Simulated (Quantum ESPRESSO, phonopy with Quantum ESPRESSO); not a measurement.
# AlN (Fm-3m): linear response and finite displacements

Do displaced supercells give the phonons of AlN (Fm-3m) that linear response gives?

Method: DFT LDA, scalar-relativistic, plane waves, GBRV ultrasoft pseudopotentials, in Quantum ESPRESSO 7.5.

### 1. Starting point

Symmetry: Fm-3m, No. 225, cubic system. Conventional cell: a = 4.069 Å, b = 4.069 Å, c = 4.069 Å, α = 90.00°, β = 90.00°, γ = 90.00°. Al has 6 N at 2.03 Å nearest. Nearest to N lie 6 Al at 2.03 Å. Farther neighbours and most contacts between anions are not listed.

### 2. A first look

A cheap run with smearing and empty bands tells whether the crystal has a gap, which decides between fixed occupations and smearing later on.

probe.in

```
&CONTROL
  calculation = 'scf'
  prefix      = 'x'
  outdir      = './tmp'
  pseudo_dir  = './pseudo'
  tprnfor     = .true.
  tstress     = .true.
  verbosity   = 'high'
/
&SYSTEM
  ibrav       = 2
  celldm(1)   = 7.68936363
  nat         = 2
  ntyp        = 2
  ecutwfc     = 45.0
  ecutrho     = 270.0
  occupations = 'smearing'
  smearing    = 'gaussian'
  degauss     = 0.01
/
&ELECTRONS
  conv_thr         = 1.0d-07
  mixing_beta      = 0.7
  electron_maxstep = 100
/
ATOMIC_SPECIES
 Al     26.9815  Al.upf
 N      14.0070  N.upf
ATOMIC_POSITIONS crystal
 Al     0.500000000   0.500000000   0.500000000
 N      0.000000000   0.000000000   0.000000000
K_POINTS automatic
 8 8 8 0 0 0
```

Run with:

```sh
$ OMP_NUM_THREADS=1 mpirun -n 2 pw.x -nk 2 -in probe.in > probe.out
```

The log of the run:

```text
[banners, grids, parts of the stress and lines that vanish by symmetry left out]
Program PWSCF v.7.5
     bravais-lattice index     =            2
     lattice parameter (alat)  =       7.6894  a.u.
[...]
kinetic-energy cutoff     =      45.0000  Ry
     charge density cutoff     =     270.0000  Ry
     scf convergence threshold =      1.0E-07
[...]
Exchange-correlation= SLA  PZ   NOGX NOGC
                           (   1   1   0   0   0   0   0)
[...]
48 Sym. Ops., with inversion, found
[...]
(     0          1          0      )
                  (     0          0          1      )
[...]
(  0.0000000  1.0000000  0.0000000 )
                  (  0.0000000  0.0000000  1.0000000 )
[...]
(     1          0         -1      )
                  (     0          0         -1      )
[...]
(  0.0000000 -1.0000000  0.0000000 )
[...]
(     0          1         -1      )
                  (     0          1          0      )
[...]
( -1.0000000  0.0000000  0.0000000 )
                  (  0.0000000  1.0000000  0.0000000 )
[...]
number of k points=    29  Gaussian smearing, width (Ry)=  0.0100
[...]
End of self-consistent calculation
[...]
the Fermi energy is    12.5330 ev
!    total energy              =     -27.00648385 Ry
[...]
convergence has been achieved in   7 iterations
[...]
atom    1 type  1   force =    -0.00000000   -0.00000000   -0.00000000
     atom    2 type  2   force =     0.00000000    0.00000000    0.00000000
[...]
Total force =     0.000000     Total SCF correction =     0.000000
[...]
total   stress  (Ry/bohr**3)                   (kbar)     P=      -98.05
[...]
XML data file, charge density, pseudopotentials, collected wavefunctions

   JOB DONE.
```

Run time: 1.6 s. Hardware: 2 MPI ranks of Arm Neoverse V2, shared host.

Read from the output:

```yaml
volume_per_atom: 8.421 Å³
pressure: -9.805 GPa
gap_on_the_k_mesh: 4.209 eV
```

A gap of 4.2 eV opens on this mesh, so the crystal is taken as an insulator; the start stands at -9.8 GPa.

### 3. Relaxation

The harmonic expansion starts where the forces on the atoms vanish, and stress shifts the frequencies, so cell and atoms are relaxed with tight thresholds.

relax.in

```
&CONTROL
  calculation   = 'vc-relax'
  prefix        = 'x'
  outdir        = './tmp'
  pseudo_dir    = './pseudo'
  tprnfor       = .true.
  tstress       = .true.
  forc_conv_thr = 2.0d-05
  etot_conv_thr = 1.0d-07
  nstep         = 40
/
&SYSTEM
  ibrav       = 2
  celldm(1)   = 7.68936363
  nat         = 2
  ntyp        = 2
  ecutwfc     = 45.0
  ecutrho     = 270.0
  occupations = 'fixed'
  nbnd        = 6
/
&ELECTRONS
  conv_thr         = 1.0d-11
  mixing_beta      = 0.7
  electron_maxstep = 100
/
&IONS
/
&CELL
  press_conv_thr = 0.1
/
ATOMIC_SPECIES
 Al     26.9815  Al.upf
 N      14.0070  N.upf
ATOMIC_POSITIONS crystal
 Al     0.500000000   0.500000000   0.500000000
 N      0.000000000   0.000000000   0.000000000
K_POINTS automatic
 8 8 8 0 0 0
```

Run with:

```sh
$ OMP_NUM_THREADS=1 mpirun -n 2 pw.x -nk 2 -in relax.in > relax.out
```

The log of the run:

```text
[banners, grids, parts of the stress and lines that vanish by symmetry left out]
[banner, memory and clock lines left out]
Program PWSCF v.7.5

[...]
kinetic-energy cutoff     =      45.0000  Ry
     charge density cutoff     =     270.0000  Ry
     scf convergence threshold =      1.0E-11
[...]
energy convergence thresh.=      1.0E-07
     force convergence thresh. =      2.0E-05
     press convergence thresh. =      1.0E-01
     Exchange-correlation= SLA  PZ   NOGX NOGC
                           (   1   1   0   0   0   0   0)
[...]
48 Sym. Ops., with inversion, found
[...]
number of k points=    29
[...]
End of self-consistent calculation
[...]
highest occupied, lowest unoccupied level (ev):    10.6215   14.8316
!    total energy              =     -27.00648388 Ry
[...]
convergence has been achieved in  10 iterations
[...]
atom    1 type  1   force =     0.00000000   -0.00000000    0.00000000
     atom    2 type  2   force =     0.00000000    0.00000000   -0.00000000
     Total force =     0.000000     Total SCF correction =     0.000000
[...]
total   stress  (Ry/bohr**3)                   (kbar)     P=      -97.42
[...]
number of bfgs steps    =   0
[...]
CELL_PARAMETERS (alat=  7.68936363)
[...]
ATOMIC_POSITIONS (crystal)
Al               0.5000000000        0.5000000000        0.5000000000
N               -0.0000000000       -0.0000000000        0.0000000000
[...]
New effective cutoffs (rho, wfc):  278.91   46.51
[...]
End of self-consistent calculation
[...]
highest occupied, lowest unoccupied level (ev):    11.3333   16.0172
!    total energy              =     -27.00778470 Ry
[...]
convergence has been achieved in   7 iterations
[...]
atom    1 type  1   force =     0.00000000    0.00000000    0.00000000
     atom    2 type  2   force =     0.00000000   -0.00000000    0.00000000
     Total force =     0.000000     Total SCF correction =     0.000000
[...]
total   stress  (Ry/bohr**3)                   (kbar)     P=       33.53
[...]
number of bfgs steps    =   1
[...]
CELL_PARAMETERS (alat=  7.68936363)
[...]
ATOMIC_POSITIONS (crystal)
Al               0.5000000000        0.5000000000        0.5000000000
N               -0.0000000000        0.0000000000       -0.0000000000
[...]
New effective cutoffs (rho, wfc):  276.58   46.12
[...]
End of self-consistent calculation
[...]
highest occupied, lowest unoccupied level (ev):    11.1515   15.7144
!    total energy              =     -27.00793610 Ry
[...]
convergence has been achieved in   8 iterations
[...]
atom    1 type  1   force =     0.00000000    0.00000000    0.00000000
     atom    2 type  2   force =     0.00000000    0.00000000    0.00000000
     Total force =     0.000000     Total SCF correction =     0.000000
[...]
total   stress  (Ry/bohr**3)                   (kbar)     P=       -1.91
[...]
number of bfgs steps    =   2
[...]
CELL_PARAMETERS (alat=  7.68936363)
[...]
ATOMIC_POSITIONS (crystal)
[...]
New effective cutoffs (rho, wfc):  276.70   46.15
[...]
End of self-consistent calculation
[...]
highest occupied, lowest unoccupied level (ev):    11.1613   15.7307
!    total energy              =     -27.00793659 Ry
[...]
convergence has been achieved in   7 iterations
[...]
atom    1 type  1   force =     0.00000000   -0.00000000    0.00000000
     atom    2 type  2   force =    -0.00000000   -0.00000000    0.00000000
     Total force =     0.000000     Total SCF correction =     0.000000
[...]
total   stress  (Ry/bohr**3)                   (kbar)     P=       -0.03
[...]
number of bfgs steps    =   3
[...]
small trust_radius: resetting bfgs history
[...]
CELL_PARAMETERS (alat=  7.68936363)
[...]
ATOMIC_POSITIONS (crystal)
[...]
New effective cutoffs (rho, wfc):  276.71   46.15
[...]
End of self-consistent calculation
[...]
highest occupied, lowest unoccupied level (ev):    11.1616   15.7311
!    total energy              =     -27.00793659 Ry
[...]
convergence has been achieved in   4 iterations
[...]
atom    1 type  1   force =    -0.00000000   -0.00000000    0.00000000
     atom    2 type  2   force =     0.00000000    0.00000000   -0.00000000
     Total force =     0.000000     Total SCF correction =     0.000000
[...]
total   stress  (Ry/bohr**3)                   (kbar)     P=        0.02
[...]
bfgs converged in   5 scf cycles and   4 bfgs steps
[...]
End of BFGS Geometry Optimization
     Final enthalpy           =     -27.0079365945 Ry
     File ./tmp/x.bfgs deleted, as requested
[...]
CELL_PARAMETERS (alat=  7.68936363)
[...]
ATOMIC_POSITIONS (crystal)
Al               0.5000000000        0.5000000000        0.5000000000
N                0.0000000000        0.0000000000       -0.0000000000
[...]
Final scf calculation at the relaxed structure.
[...]
kinetic-energy cutoff     =      45.0000  Ry
     charge density cutoff     =     270.0000  Ry
     scf convergence threshold =      1.0E-13
[...]
press convergence thresh. =      1.0E-01
     Exchange-correlation= SLA  PZ   NOGX NOGC
                           (   1   1   0   0   0   0   0)
[...]
48 Sym. Ops., with inversion, found
[...]
number of k points=    29
[...]
c_bands:  1 eigenvalues not converged
     c_bands:  1 eigenvalues not converged
[...]
End of self-consistent calculation
[...]
highest occupied, lowest unoccupied level (ev):    11.1617   15.7312
!    total energy              =     -27.00791480 Ry
[...]
convergence has been achieved in  20 iterations
[...]
atom    1 type  1   force =     0.00000000    0.00000000    0.00000000
     atom    2 type  2   force =    -0.00000000    0.00000000   -0.00000000
     Total force =     0.000000     Total SCF correction =     0.000000
[...]
total   stress  (Ry/bohr**3)                   (kbar)     P=        0.33
[...]
XML data file, charge density, pseudopotentials, collected wavefunctions
```

It took 7 s on 2 MPI ranks; 13 s of CPU time.

The steps of the relaxation:

| step | energy less that of the first step (eV) | largest force (eV/Å) | pressure (GPa) | volume (Å³) |
| --- | --- | --- | --- | --- |
| 1 | 0.0000 | 0.0000 | -9.74 | 16.84 |
| 2 | -0.0177 | 0.0000 | 3.35 | 16.02 |
| 3 | -0.0198 | 0.0000 | -0.19 | 16.22 |
| 4 | -0.0198 | 0.0000 | 0.00 | 16.21 |
| 5 | -0.0198 | 0.0000 | 0.00 | 16.21 |
| 6 | -0.0195 | 0.0000 | 0.03 | 16.21 |

| conventional cell, symmetrised | before | after | change |
| --- | --- | --- | --- |
| a (Å) | 4.069 | 4.018 | -1.3 % |
| b (Å) | 4.069 | 4.018 | -1.3 % |
| c (Å) | 4.069 | 4.018 | -1.3 % |
| volume (Å³/atom) | 8.42 | 8.11 | -3.7 % |

The relaxed structure:

```
Al N
1.0
    -2.00878    0.00000    2.00878
     0.00000    2.00878    2.00878
    -2.00878    2.00878    0.00000
Al N
1 1
Cartesian
  -2.0088 2.0088 2.0088
  0.0000 0.0000 0.0000
```

The last row of the table of steps is pw.x's closing run on a basis chosen anew for the final cell, so its energy can jump.

This step gave:

| Quantity | Value |
| --- | --- |
| volume per atom | 8.106 Å³ |
| pressure | 0.033 GPa |
| gap on the k-mesh | 4.569 eV |

The volume changes by -3.7 % from the cell with which this run began.

### 4. Self-consistent run for the response

The response is built on this ground state, so it is converged far tighter than an energy would need. With a gap, occupations are fixed, which also allows the response to an electric field.

scf.in

```
&CONTROL
  calculation = 'scf'
  prefix      = 'x'
  outdir      = './tmp'
  pseudo_dir  = './pseudo'
  tprnfor     = .true.
  tstress     = .true.
/
&SYSTEM
  ibrav       = 2
  celldm(1)   = 7.59208784
  nat         = 2
  ntyp        = 2
  ecutwfc     = 45.0
  ecutrho     = 270.0
  occupations = 'fixed'
  nbnd        = 6
/
&ELECTRONS
  conv_thr         = 1.0d-12
  mixing_beta      = 0.7
  electron_maxstep = 100
/
ATOMIC_SPECIES
 Al     26.9815  Al.upf
 N      14.0070  N.upf
ATOMIC_POSITIONS crystal
 Al     0.500000000   0.500000000   0.500000000
 N      0.000000000   0.000000000   0.000000000
K_POINTS automatic
 8 8 8 0 0 0
```

Run with:

```sh
$ OMP_NUM_THREADS=1 mpirun -n 2 pw.x -nk 2 -in scf.in > scf.out
```

The log of the run:

```text
[banners, grids, parts of the stress and lines that vanish by symmetry left out]
[banner, memory and clock lines left out]
Program PWSCF v.7.5

[...]
kinetic-energy cutoff     =      45.0000  Ry
     charge density cutoff     =     270.0000  Ry
     scf convergence threshold =      1.0E-12
[...]
Exchange-correlation= SLA  PZ   NOGX NOGC
                           (   1   1   0   0   0   0   0)
[...]
48 Sym. Ops., with inversion, found
[...]
number of k points=    29
[...]
End of self-consistent calculation
[...]
highest occupied, lowest unoccupied level (ev):    11.1617   15.7312
!    total energy              =     -27.00791480 Ry
[...]
convergence has been achieved in  11 iterations
[...]
atom    1 type  1   force =     0.00000000    0.00000000    0.00000000
     atom    2 type  2   force =     0.00000000    0.00000000    0.00000000
     Total force =     0.000000     Total SCF correction =     0.000000
[...]
total   stress  (Ry/bohr**3)                   (kbar)     P=        0.33
[...]
XML data file, charge density, pseudopotentials, collected wavefunctions
```

The job ended after 2 s (2 MPI ranks; 3.5 s of CPU time).

The cell stands at 0.033 GPa, close enough for phonons.

[end of part 1 of 4]

[Host names and launcher messages were left out of these logs when they were recorded.]

[Logs are printed without paths, hosts, clocks, repeated set-up lines and the standing remarks that a program may print on its own settings, such as how far it seeks lower states.]

[Hosts, paths, dates, database ids (printed as entryN), source tags and the programs' standing remarks are cut or masked in the printed files.]
